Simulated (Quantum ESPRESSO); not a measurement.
# Magnetic state of NiI2 from several starts, part 2 of 2

Wanted: the moments of NiI2 and the energy of each order that was tried.

Quantum ESPRESSO 7.5; PBE with U = 6 eV on Ni d (ortho-atomic projectors); plane waves with GBRV 1.5 PBE potentials, no spin-orbit coupling.

So far, absolute magnetization (μB): step 2 (run 1, typed as ferro +) 2.06.

The database entry behind the starting cell differs from later determinations by our own check (c about 0.7 % short), so it need not match the best structure at ambient conditions.

### Step 3. Start 2: antiferro q=(0,0,1/2) +−

The cell is doubled to 6 atoms to hold this order. The wavevector q is in fractions of the reciprocal vectors of the crystal's primitive cell, as the cells of these inputs are built from it; moments change sign between cells as cos(2π q·R).

Contents of pw.in:

```
&CONTROL
  calculation = 'scf'
  prefix = 'pwscf'
  outdir = './tmp'
  pseudo_dir = './pseudo'
  disk_io = 'nowf'
/
&SYSTEM
  ibrav = 0
  celldm(1) = 8
  nat = 6
  ntyp = 3
  ecutwfc = 40
  ecutrho = 280
  nbnd = 43
  occupations = 'smearing'
  smearing = 'fd'
  degauss = 0.00367493
  nspin = 2
  starting_magnetization(1) = 0.1111
  starting_magnetization(2) = -0.1111
  starting_magnetization(3) = 0
/
&ELECTRONS
  conv_thr = 1.2d-08
  electron_maxstep = 150
  mixing_beta = 0.3
/
ATOMIC_SPECIES
Ni1    58.6934 ni_pbe_v1.4.uspp.F.UPF
Ni2    58.6934 ni_pbe_v1.4.uspp.F.UPF
I     126.9045 i_pbe_v1.uspp.F.UPF
CELL_PARAMETERS alat
   0.4609750665259    0.2661440787429    1.5487880363157
  -0.4609750665259    0.2661440787429    1.5487880363157
   0.0000000000000   -1.0645763149715    3.0975760726315
ATOMIC_POSITIONS crystal
Ni1     0.0000000000    0.0000000000    0.0000000000
Ni2     0.0000000000    0.0000000000    0.5000000000
I       0.2500000000    0.2500000000    0.1250000000
I       0.2500000000    0.2500000000    0.6250000000
I       0.7500000000    0.7500000000    0.3750000000
I       0.7500000000    0.7500000000    0.8750000000
K_POINTS automatic
8 8 4 0 0 0
HUBBARD {ortho-atomic}
U Ni1-3d 6.0000
U Ni2-3d 6.0000
```

Run with:

```
$ OMP_NUM_THREADS=1 mpirun -n 4 pw.x -nk 4 -in pw.in > pw.out
```

Output:

```text
[banner, memory and clock lines left out]
Program PWSCF v.7.5 starts

     Message from routine setup:
     using ibrav=0 with symmetry is DISCOURAGED, use correct ibrav instead

     bravais-lattice index     =            0
     lattice parameter (alat)  =       8.0000  a.u.
     unit-cell volume          =    1167.4477 (a.u.)^3
     number of atoms/cell      =            6
     number of atomic types    =            3
     number of electrons       =        64.00
     number of Kohn-Sham states=           43
     kinetic-energy cutoff     =      40.0000  Ry
     charge density cutoff     =     280.0000  Ry
     scf convergence threshold =      1.2E-08
     mixing beta               =       0.3000
     number of iterations used =            8  plain     mixing
     Exchange-correlation= SLA  PW   PBE  PBE
                           (   1   4   3   4   0   0   0)
     Hubbard projectors: ortho-atomic
     Hubbard parameters of DFT+U (Dudarev formulation) in eV:
     U(Ni1-3d) =  6.0000
     U(Ni2-3d) =  6.0000

     Internal variables: lda_plus_u =T, lda_plus_u_kind = 0

     Internal variables: orbital_resolved =F, hub_pot_fix =F, apply_U = F

     celldm(1)=   8.000000  celldm(2)=   0.000000  celldm(3)=   0.000000
     celldm(4)=   0.000000  celldm(5)=   0.000000  celldm(6)=   0.000000

     crystal axes: (cart. coord. in units of alat)
               a(1) = (   0.460975   0.266144   1.548788 )
               a(2) = (  -0.460975   0.266144   1.548788 )
               a(3) = (   0.000000  -1.064576   3.097576 )

     reciprocal axes: (cart. coord. in units 2 pi/alat)
               b(1) = (  1.084657  0.626227  0.215222 )
               b(2) = ( -1.084657  0.626227  0.215222 )
               b(3) = (  0.000000 -0.626227  0.107611 )

     PseudoPot. # 1 for Ni read from file:
     ni_pbe_v1.4.uspp.F.UPF
     Pseudo is Ultrasoft + core correction, Zval = 18.0

     PseudoPot. # 2 for Ni read from file:
     ni_pbe_v1.4.uspp.F.UPF
     Pseudo is Ultrasoft + core correction, Zval = 18.0

     PseudoPot. # 3 for I  read from file:
     i_pbe_v1.uspp.F.UPF
     Pseudo is Ultrasoft + core correction, Zval =  7.0

     atomic species   valence    mass     pseudopotential
     Ni1              18.00    58.69340     Ni( 1.00)
     Ni2              18.00    58.69340     Ni( 1.00)
     I                 7.00   126.90450     I ( 1.00)

     Starting magnetic structure
     atomic species   magnetization
     Ni1             0.111
     Ni2            -0.111
     I               0.000

      4 Sym. Ops., with inversion, found

   Cartesian axes

     site n.     atom                  positions (alat units)
         1        Ni1    tau(   1) = (   0.0000000   0.0000000   0.0000000  )
         2        Ni2    tau(   2) = (   0.0000000  -0.5322882   1.5487880  )
         3        I      tau(   3) = (   0.0000000   0.0000000   1.1615910  )
         4        I      tau(   4) = (   0.0000000  -0.5322882   2.7103791  )
         5        I      tau(   5) = (  -0.0000000   0.0000000   3.4847731  )
         6        I      tau(   6) = (  -0.0000000  -0.5322882   5.0335611  )

     number of k points=    78  Fermi-Dirac smearing, width (Ry)=  0.0037
                       cart. coord. in units 2pi/alat
        k(    1) = (   0.0000000   0.0000000   0.0000000), wk =   0.0039062
        k(    2) = (   0.0000000  -0.1565568   0.0269028), wk =   0.0078125
        k(    3) = (  -0.0000000   0.3131136  -0.0538055), wk =   0.0039062
        k(    4) = (  -0.1355822   0.0782784   0.0269028), wk =   0.0156250
        k(    5) = (  -0.1355822  -0.0782784   0.0538055), wk =   0.0156250
        [... 73 further k-points ...]

     Dense  grid:    92383 G-vectors     FFT dimensions: (  72,  72, 144)

     Smooth grid:    39901 G-vectors     FFT dimensions: (  54,  54, 108)

     Check: negative core charge=   -0.000003
     Generating pointlists ...
     new r_m :   0.2715 (alat units)  2.1721 (a.u.) for type    1
     new r_m :   0.2715 (alat units)  2.1721 (a.u.) for type    2
     new r_m :   0.2715 (alat units)  2.1721 (a.u.) for type    3

     Initial potential from superposition of free atoms

     starting charge      59.9996, renormalised to      64.0000

     STARTING HUBBARD OCCUPATIONS:

     =================== HUBBARD OCCUPATIONS ===================
     ------------------------ ATOM    1 ------------------------
     Tr[ns(  1)] (up, down, total) =   5.00000  3.00000  8.00000
     Atomic magnetic moment for atom   1 =   2.00000
     [... lines left out ...]
     ------------------------ ATOM    2 ------------------------
     Tr[ns(  2)] (up, down, total) =   3.00000  5.00000  8.00000
     Atomic magnetic moment for atom   2 =  -2.00000
     [... lines left out ...]
     Number of occupied Hubbard levels =   16.0000

     Atomic wfc used for Hubbard projectors are orthogonalized

     Starting wfcs are   42 randomized atomic wfcs +    1 random wfcs

     Self-consistent Calculation

     iteration #  1     ecut=    40.00 Ry     beta= 0.30
     Davidson diagonalization with overlap
     ethr =  1.00E-02,  avg # of iterations =  5.8

     =================== HUBBARD OCCUPATIONS ===================
     ------------------------ ATOM    1 ------------------------
     Tr[ns(  1)] (up, down, total) =   3.48510  0.44682  3.93193
     Atomic magnetic moment for atom   1 =   3.03828
     [... lines left out ...]
     ------------------------ ATOM    2 ------------------------
     Tr[ns(  2)] (up, down, total) =   0.44691  3.48470  3.93161
     Atomic magnetic moment for atom   2 =  -3.03778
     [... lines left out ...]
     Number of occupied Hubbard levels =    7.8635

     total energy              =    -932.05055592 Ry
     estimated scf accuracy    <      49.01535586 Ry

     total magnetization       =    -0.00 Bohr mag/cell
     absolute magnetization    =     6.82 Bohr mag/cell

     iteration #  2     ecut=    40.00 Ry     beta= 0.30
     Davidson diagonalization with overlap
     ethr =  1.00E-02,  avg # of iterations =  3.0

     total energy              =    -946.45921303 Ry
     estimated scf accuracy    <      36.34241292 Ry

     total magnetization       =    -0.00 Bohr mag/cell
     absolute magnetization    =     0.41 Bohr mag/cell

     [... further iterations left out ...]

     iteration # 18     ecut=    40.00 Ry     beta= 0.30
     Davidson diagonalization with overlap
     ethr =  1.20E-10,  avg # of iterations =  2.0

     total energy              =    -948.95540540 Ry
     estimated scf accuracy    <       0.00000003 Ry

     total magnetization       =     0.00 Bohr mag/cell
     absolute magnetization    =     3.72 Bohr mag/cell

     iteration # 19     ecut=    40.00 Ry     beta= 0.30
     Davidson diagonalization with overlap
     ethr =  4.35E-11,  avg # of iterations =  2.0

     Magnetic moment per site  (integrated on atomic sphere of radius R)
     atom   1 (R=0.272)  charge= 16.8236  magn=  1.5558
     atom   2 (R=0.272)  charge= 16.8236  magn= -1.5558
     atom   3 (R=0.272)  charge=  4.2881  magn=  0.0464
     atom   4 (R=0.272)  charge=  4.2881  magn= -0.0464
     atom   5 (R=0.272)  charge=  4.2881  magn= -0.0464
     atom   6 (R=0.272)  charge=  4.2881  magn=  0.0464

     End of self-consistent calculation

     =================== HUBBARD OCCUPATIONS ===================
     ------------------------ ATOM    1 ------------------------
     Tr[ns(  1)] (up, down, total) =   4.97301  3.42786  8.40087
     Atomic magnetic moment for atom   1 =   1.54515
     [... lines left out ...]
     ------------------------ ATOM    2 ------------------------
     Tr[ns(  2)] (up, down, total) =   3.42787  4.97301  8.40088
     Atomic magnetic moment for atom   2 =  -1.54514
     [... lines left out ...]
     Number of occupied Hubbard levels =   16.8017

     Number of k-points >= 100: set verbosity='high' to print the bands.

     the Fermi energy is     6.7207 ev

!    total energy              =    -948.95540583 Ry
     estimated scf accuracy    <       0.00000001 Ry
     smearing contrib. (-TS)   =      -0.00000003 Ry
     internal energy E=F+TS    =    -948.95540580 Ry

     The total energy is F=E-TS. E is the sum of the following terms:
     one-electron contribution =    -755.16529184 Ry
     hartree contribution      =     400.03787629 Ry
     xc contribution           =    -264.76053743 Ry
     ewald contribution        =    -329.25016266 Ry
     Hubbard energy            =       0.18270984 Ry

     total magnetization       =     0.00 Bohr mag/cell
     absolute magnetization    =     3.72 Bohr mag/cell

     convergence has been achieved in  19 iterations
```

Elapsed: 6.9 min, on 4 MPI ranks of Intel Xeon Platinum 8559C (Emerald Rapids), shared host; peak memory 1.8 GiB.

Spin moment in the atom's sphere by atom:

| atom | spin moment in the atom's sphere (μB) |
| --- | --- |
| Ni1 | 1.56 |
| Ni2 | -1.56 |
| I3 | 0.05 |
| I4 | -0.05 |
| I5 | -0.05 |
| I6 | 0.05 |

Numbers from this step:

| Item | Value |
| --- | --- |
| smearing term TS | 4.26e-7 eV |
| magnetization | 0 μB |
| absolute magnetization | 3.723 μB |
| final state | antiferromagnetic |

Spin density in the ac plane at fractional y = 0.000, with atoms of Ni within 0.2 Å of it.

Values in e/Å³, 13 rows by 16 columns, each cell a mean:
```
 1.6  1.8  0.5  0.1  0.0  0.0  0.0  0.0  0.0  0.0  0.0  0.0  0.0  0.0  0.0  0.0
 0.0  0.0  0.1  0.0  0.0  0.0  0.0  0.0  0.0  0.0  0.0  0.0  0.0  0.0  0.0  0.0
 0.0  0.0  0.0  0.0  0.0  0.0  0.0  0.0  0.0  0.0  0.0  0.0  0.0  0.0  0.0  0.0
 0.0  0.0  0.0  0.0  0.0  0.0  0.0  0.0  0.0  0.0  0.0  0.0  0.0  0.0  0.0  0.0
 0.0  0.0  0.0  0.0  0.0  0.0  0.0  0.0  0.0  0.0  0.0  0.0  0.0  0.0  0.0  0.0
 0.0  0.0  0.0  0.0  0.0  0.0  0.0  0.0  0.0  0.0  0.0  0.0 -0.1 -0.3 -0.8 -0.9
-2.7 -1.4 -0.2  0.0  0.0  0.0  0.0  0.0  0.0  0.0  0.0  0.0  0.0  0.0 -0.4 -1.8
-0.1 -0.6 -0.3 -0.1  0.0  0.0  0.0  0.0  0.0  0.0  0.0  0.0  0.0  0.0  0.0  0.0
 0.0  0.0  0.0  0.0  0.0  0.0  0.0  0.0  0.0  0.0  0.0  0.0  0.0  0.0  0.0  0.0
 0.0  0.0  0.0  0.0  0.0  0.0  0.0  0.0  0.0  0.0  0.0  0.0  0.0  0.0  0.0  0.0
 0.0  0.0  0.0  0.0  0.0  0.0  0.0  0.0  0.0  0.0  0.0  0.0  0.0  0.0  0.0  0.0
 0.0  0.0  0.0  0.0  0.0  0.0  0.0  0.0  0.0  0.0  0.0  0.0  0.0  0.1  0.2  0.0
 1.2  0.1  0.0  0.0  0.0  0.0  0.0  0.0  0.0  0.0  0.0  0.0  0.0  0.2  1.1  2.6
```
Columns run along a (6.9 Å), rows up along c (13.9 Å). Atoms in or near the plane, at fractional coordinates: Ni at (0.00, 0.00), Ni at (0.00, 0.50).

Valence density in the ac plane at fractional y = 0.000, with atoms of Ni within 0.2 Å of it. It is the smooth field of the valence electrons, not physical close to the nuclei.

Values in e/Å³, 13 rows by 16 columns, each cell a mean:
```
15 15  4  1  0  0  0  0  0  0  0  0  0  0  0  3
 0  0  1  1  0  0  0  0  1  1  0  0  0  0  0  0
 0  0  0  0  0  0  0  0  0  1  1  1  0  0  0  0
 0  0  0  0  1  1  0  0  0  0  0  0  0  0  0  0
 0  0  0  0  0  0  1  1  0  0  0  0  0  0  0  0
 1  0  0  0  0  0  0  0  0  0  0  0  0  2  7  7
27 13  2  0  0  0  0  0  0  0  0  0  0  0  3 19
 1  4  3  1  0  0  0  0  0  0  0  0  0  0  0  0
 0  0  0  0  0  0  0  0  1  1  1  0  0  0  0  0
 0  0  0  0  0  0  0  0  0  0  0  1  1  0  0  0
 0  0  0  0  0  1  1  0  0  0  0  0  0  0  0  0
 0  0  0  0  0  0  0  0  1  0  0  0  0  1  1  0
14  2  0  0  0  0  0  0  0  0  0  0  0  1  9 22
```
Columns run along a (6.9 Å), rows up along c (13.9 Å). Atoms in or near the plane, at fractional coordinates: Ni at (0.00, 0.00), Ni at (0.00, 0.50).

### Step 4. Run 3, typed as no spin polarisation

Contents of pw.in:

```
&CONTROL
  calculation = 'scf'
  prefix = 'pwscf'
  outdir = './tmp'
  pseudo_dir = './pseudo'
  disk_io = 'nowf'
/
&SYSTEM
  ibrav = 0
  celldm(1) = 8
  nat = 3
  ntyp = 2
  ecutwfc = 40
  ecutrho = 280
  nbnd = 24
  occupations = 'smearing'
  smearing = 'fd'
  degauss = 0.00367493
/
&ELECTRONS
  conv_thr = 6d-09
  electron_maxstep = 150
  mixing_beta = 0.3
/
ATOMIC_SPECIES
Ni     58.6934 ni_pbe_v1.4.uspp.F.UPF
I     126.9045 i_pbe_v1.uspp.F.UPF
CELL_PARAMETERS alat
   0.4609750665259    0.2661440787429    1.5487880363157
  -0.4609750665259    0.2661440787429    1.5487880363157
   0.0000000000000   -0.5322881574857    1.5487880363157
ATOMIC_POSITIONS crystal
Ni      0.0000000000    0.0000000000    0.0000000000
I       0.2500000000    0.2500000000    0.2500000000
I       0.7500000000    0.7500000000    0.7500000000
K_POINTS automatic
8 8 8 0 0 0
HUBBARD {ortho-atomic}
U Ni-3d 6.0000
```

Output:

```text
     [... lines left out ...]
Program PWSCF v.7.5 starts
     [... lines left out ...]
     number of atoms/cell      =            3
     [... lines left out ...]
     number of electrons       =        32.00
     number of Kohn-Sham states=           24
     kinetic-energy cutoff     =      40.0000  Ry
     charge density cutoff     =     280.0000  Ry
     scf convergence threshold =      6.0E-09
     [... lines left out ...]
     12 Sym. Ops., with inversion, found
     [... lines left out ...]
     number of k points=    65  Fermi-Dirac smearing, width (Ry)=  0.0037
     [... lines left out ...]
     iteration # 16     ecut=    40.00 Ry     beta= 0.30
     [... lines left out ...]
     Tr[ns(  1)] =   8.86538
     [... lines left out ...]
     the Fermi energy is     6.3618 ev
!    total energy              =    -474.37095138 Ry
     estimated scf accuracy    <          2.5E-10 Ry
     smearing contrib. (-TS)   =      -0.00323513 Ry
     [... lines left out ...]
     convergence has been achieved in  16 iterations
```

The job ended after 44 s (4 MPI ranks; peak memory 0.62 GiB).

This step gave:

```
smearing term TS : 0.04402 eV
final state      : non-magnetic (no spin polarisation)
```

### Step 5. Energies of the orders

An order is kept where moments of 0.15 μB or more survive with the typed signs; meshes match where a doubled cell samples the same k points as the first cell.

Orders:

| start | final state | typed order kept | energy over the lowest (meV a seeded atom) | largest site moment (μB) | net moment (μB a cell of the first run) | mesh matched | CPU time (s) |
| --- | --- | --- | --- | --- | --- | --- | --- |
| ferro + | ferromagnetic | yes | 0 | 1.558 | 2 | yes | 375.1 |
| antiferro q=(0,0,1/2) +- | antiferromagnetic | yes | 0.2149 | 1.556 | 0 | yes | 1647 |
| no spin polarisation | non-magnetic | - | 1453 | 0 | 0 | yes | 173.4 |

### Step 6. Occupations of the corrected shells in the lowest state

Occupations of the Hubbard shells:

| block | type | shell | spin | electrons | occupation numbers |
| --- | --- | --- | --- | --- | --- |
| 1 | Ni | 3d | up | 4.974 | 0.994 0.994 0.994 0.996 0.996 |
| 1 | Ni | 3d | down | 3.425 | 0.230 0.230 0.989 0.989 0.989 |

### Step 7. Results

```json
{
 "lowest state found": "ferromagnetic (from ferro +)",
 "largest site moment": "1.56 μB",
 "next state with moments": "antiferromagnetic, 0.215 meV a seeded atom higher",
 "state without moments (under the same U)": "1453 meV a seeded atom higher"
}
```

In words: The two lowest states lie so close that the mesh, the smearing, the functional or spin–orbit coupling could swap them. Under a U the spinless run pays the Hubbard penalty of a partly filled shell, so its energy overstates what forming the moments gains. This is the lowest of 3 collinear or spinless starts, no proof of the ground state. In another run degenerate orbitals of a corrected shell are partly filled, so under the U its energy may be too high.

[Logs and program files are shortened in this print: banners, set-up blocks, solver, clock and traceback lines can be left out without a mark of their own.]

[Logs are printed without paths, hosts, clocks, repeated set-up lines and the standing remarks that a program may print on its own settings, such as how far it seeks lower states.]

[Hosts, paths, dates, database ids (printed as entryN), source tags and the programs' standing remarks are cut or masked in the printed files.]

[Where a cell is said to come from a database of computed structures, the database is the Materials Project.]
